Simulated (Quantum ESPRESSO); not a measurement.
# GeS: valence-band photoemission, part 6 of 13

What would valence photoemission of GeS look like, and what sets its shape?

From the literature, measured:
- Band energy, separation of the valence valley along Gamma-Y from the VBM (magnitude, approximate): 0.5 eV (ARPES, 27 eV photons; freshly cleaved single crystal; 93 K; read off the ARPES map at a single photon energy (27 eV); out-of-plane dispersion shifts the bands). “Unraveling electronic structure of GeS through ARPES and its correlation with anisotropic optical and transport behavior”, 2024, arxiv:2405.14817.

Quantum ESPRESSO 7.5; DFT, PBE, plane waves, ultrasoft GBRV pseudopotentials, scalar-relativistic (the session's first sound run).

So far, gap on the k-mesh (eV): step 2 (the base run: self-consistent run) 1.13; step 6 (with spin–orbit coupling: self-consistent run) 1.12.

**7. With spin–orbit coupling: bands**

Level of this step: DFT, PBE, plane waves, norm-conserving PseudoDojo pseudopotentials, with spin-orbit coupling (Quantum ESPRESSO).

The input, bands.in:

```
&control
  calculation = 'bands'
  prefix = 'pes'
  outdir = './tmp'
  pseudo_dir = './pp'
  verbosity = 'high'
/
&system
  ibrav = 0
  nat = 8
  ntyp = 2
  ecutwfc = 78.0
  ecutrho = 312.0
  occupations = 'smearing'
  nbnd = 120
  smearing = 'fd'
  degauss = 0.00147
  noncolin = .true.
  lspinorb = .true.
/
&electrons
  conv_thr = 4.8e-08
  mixing_beta = 0.5
  electron_maxstep = 120
  diago_full_acc = .true.
/
ATOMIC_SPECIES
Ge 72.6300 Ge.upf
S 32.0600 S.upf
CELL_PARAMETERS angstrom
 10.481000000 0.000000000 0.000000000
 0.000000000 3.646000000 0.000000000
 0.000000000 0.000000000 4.299000000
ATOMIC_POSITIONS crystal
Ge 0.877900000 0.750000000 0.872300000
Ge 0.622100000 0.250000000 0.372300000
Ge 0.377900000 0.750000000 0.627700000
Ge 0.122100000 0.250000000 0.127700000
S 0.150500000 0.750000000 0.497700000
S 0.349500000 0.250000000 0.997700000
S 0.650500000 0.750000000 0.002300000
S 0.849500000 0.250000000 0.502300000
K_POINTS crystal
91
 0.00000000 0.00000000 0.00000000 1
 0.05000000 0.00000000 0.00000000 1
 0.10000000 0.00000000 0.00000000 1
 0.15000000 0.00000000 0.00000000 1
 0.20000000 0.00000000 0.00000000 1
 0.25000000 0.00000000 0.00000000 1
 ! [... 83 more points ...]
 0.00000000 0.05000000 0.50000000 1
 0.00000000 0.00000000 0.50000000 1
```

Started as:

```bash
$ OMP_NUM_THREADS=1 mpirun -n 4 pw.x -nk 4 -in bands.in > bands.out
```

The program printed:

```text
[banner, memory and clock lines left out]
Program PWSCF v.7.5 starts

          URL

     Atomic positions and unit cell read from directory:
     ./tmp/pes.save/

     Message from routine setup:
     using ibrav=0 with symmetry is DISCOURAGED, use correct ibrav instead

     G-vector sticks info

     bravais-lattice index     =            0
     lattice parameter (alat)  =      19.8062  a.u.
     unit-cell volume          =    1108.6218 (a.u.)^3
     number of atoms/cell      =            8
     number of atomic types    =            2
     number of electrons       =        80.00
     number of Kohn-Sham states=          120
     kinetic-energy cutoff     =      78.0000  Ry
     charge density cutoff     =     312.0000  Ry
     Exchange-correlation= PBE
                           (   1   4   3   4   0   0   0)
     Non magnetic calculation with spin-orbit

     celldm(1)=  19.806220  celldm(2)=   0.000000  celldm(3)=   0.000000
     celldm(4)=   0.000000  celldm(5)=   0.000000  celldm(6)=   0.000000

     crystal axes: (cart. coord. in units of alat)
               a(1) = (   1.000000   0.000000   0.000000 )
               a(2) = (   0.000000   0.347868   0.000000 )
               a(3) = (   0.000000   0.000000   0.410171 )

     reciprocal axes: (cart. coord. in units 2 pi/alat)
               b(1) = (  1.000000  0.000000  0.000000 )
               b(2) = (  0.000000  2.874657  0.000000 )
               b(3) = (  0.000000  0.000000  2.438009 )

     PseudoPot. # 1 for Ge read from file:
     ./pp/Ge.upf
     Pseudo is Norm-conserving + core correction, Zval = 14.0
     Generated using ONCVPSP code by D. R. Hamann
     Using radial grid of 1578 points, 10 beta functions with:
                l(1) =   0
                l(2) =   0
                l(3) =   1
[...]
PseudoPot. # 2 for S  read from file:
     ./pp/S.upf
     Pseudo is Norm-conserving + core correction, Zval =  6.0
     Generated using ONCVPSP code by D. R. Hamann
     Using radial grid of 1146 points, 10 beta functions with:
[...]
l(9) =   2
               l(10) =   2

     atomic species   valence    mass     pseudopotential
     Ge               14.00    72.63000     Ge( 1.00)
     S                 6.00    32.06000     S ( 1.00)

      8 Sym. Ops., with inversion, found ( 6 have fractional translation)

                                    s                        frac. trans.

      isym =  1     identity

 cryst.   s( 1) = (     1          0          0      )
                  (     0          1          0      )
                  (     0          0          1      )

 cart.    s( 1) = (  1.0000000  0.0000000  0.0000000 )
                  (  0.0000000  1.0000000  0.0000000 )
[...]
isym =  2     180 deg rotation - cart. axis [0,0,1]

 cryst.   s( 2) = (    -1          0          0      )    f =(  0.5000000 )
[...]
cart.    s( 6) = (  1.0000000  0.0000000  0.0000000 )    f =(  0.5000000 )
[...]
isym =  7     inv. 180 deg rotation - cart. axis [0,1,0]

 cryst.   s( 7) = (     1          0          0      )    f =(  0.0000000 )
[...]
cart.    s( 7) = (  1.0000000  0.0000000  0.0000000 )    f =(  0.0000000 )
[...]
isym =  8     inv. 180 deg rotation - cart. axis [1,0,0]

 cryst.   s( 8) = (    -1          0          0      )    f =(  0.5000000 )
[...]
cart.    s( 8) = ( -1.0000000  0.0000000  0.0000000 )    f =(  0.5000000 )
                  (  0.0000000  1.0000000  0.0000000 )       ( -0.1739338 )
                  (  0.0000000  0.0000000  1.0000000 )       ( -0.2050854 )

   Cartesian axes

     site n.     atom                  positions (alat units)
         1        Ge     tau(   1) = (   0.8779000   0.2609007   0.3577920  )
         2        Ge     tau(   2) = (   0.6221000   0.0869669   0.1527066  )
         3        Ge     tau(   3) = (   0.3779000   0.2609007   0.2574642  )
[...]
5        S      tau(   5) = (   0.1505000   0.2609007   0.2041420  )
         6        S      tau(   6) = (   0.3495000   0.0869669   0.4092274  )
         7        S      tau(   7) = (   0.6505000   0.2609007   0.0009434  )
[...]
Crystallographic axes

     site n.     atom                  positions (cryst. coord.)
[...]
3        Ge     tau(   3) = (  0.3779000  0.7500000  0.6277000  )
         4        Ge     tau(   4) = (  0.1221000  0.2500000  0.1277000  )
[...]
7        S      tau(   7) = (  0.6505000  0.7500000  0.0023000  )
         8        S      tau(   8) = (  0.8495000  0.2500000  0.5023000  )

     number of k points=    91  Fermi-Dirac smearing, width (Ry)=  0.0015
                       cart. coord. in units 2pi/alat
        k(    1) = (   0.0000000   0.0000000   0.0000000), wk =   0.0109890
        k(    2) = (   0.0500000   0.0000000   0.0000000), wk =   0.0109890
        k(    3) = (   0.1000000   0.0000000   0.0000000), wk =   0.0109890
[...]
cryst. coord.
[...]
k(   90) = (   0.0000000   0.0500000   0.5000000), wk =   0.0109890
        k(   91) = (   0.0000000   0.0000000   0.5000000), wk =   0.0109890

     Dense  grid:   103161 G-vectors     FFT dimensions: ( 120,  40,  48)

     Dynamical RAM for                 wfc:      47.23 MB

     Dynamical RAM for     wfc (w. buffer):      47.23 MB

     Dynamical RAM for           str. fact:       3.15 MB

     Dynamical RAM for           local pot:       0.00 MB

     Dynamical RAM for          nlocal pot:      53.53 MB

     Dynamical RAM for                qrad:       7.43 MB

     Dynamical RAM for          rho,v,vnew:      39.98 MB

     Dynamical RAM for           G-vectors:       6.69 MB

     Dynamical RAM for          h,s,v(r/c):       2.64 MB

     Dynamical RAM for          <psi|beta>:       1.00 MB

     Dynamical RAM for                 psi:      94.46 MB

     Dynamical RAM for                hpsi:      94.46 MB

     Dynamical RAM for      wfcinit/wfcrot:      71.18 MB

     The potential is recalculated from file :
     ./tmp/pes.save/charge-density

     Starting wfcs are  104 randomized atomic wfcs +   16 random wfcs

     Band Structure Calculation
     Davidson diagonalization with overlap

     Computing kpt #:     1  of    23 on this pool
```

Run time: 20 s. Hardware: 4 MPI ranks of Arm Neoverse V1, shared host.

The run was cut off at its time limit.

(Continued in part 7 of 13.)

[Logs are printed without paths, hosts, clocks, repeated set-up lines and the standing remarks that a program may print on its own settings, such as how far it seeks lower states.]

[Hosts, paths, dates, database ids (printed as entryN), source tags and the programs' standing remarks are cut or masked in the printed files.]

[Maps of the electrostatic potential energy from the unnamed code leave out the sawtooth potential of an applied field or a dipole correction, so their vacuum need not be flat; work functions include it.]

[Peak lists hold at most the 14 tallest peaks of each spectrum; further lines can be left out.]
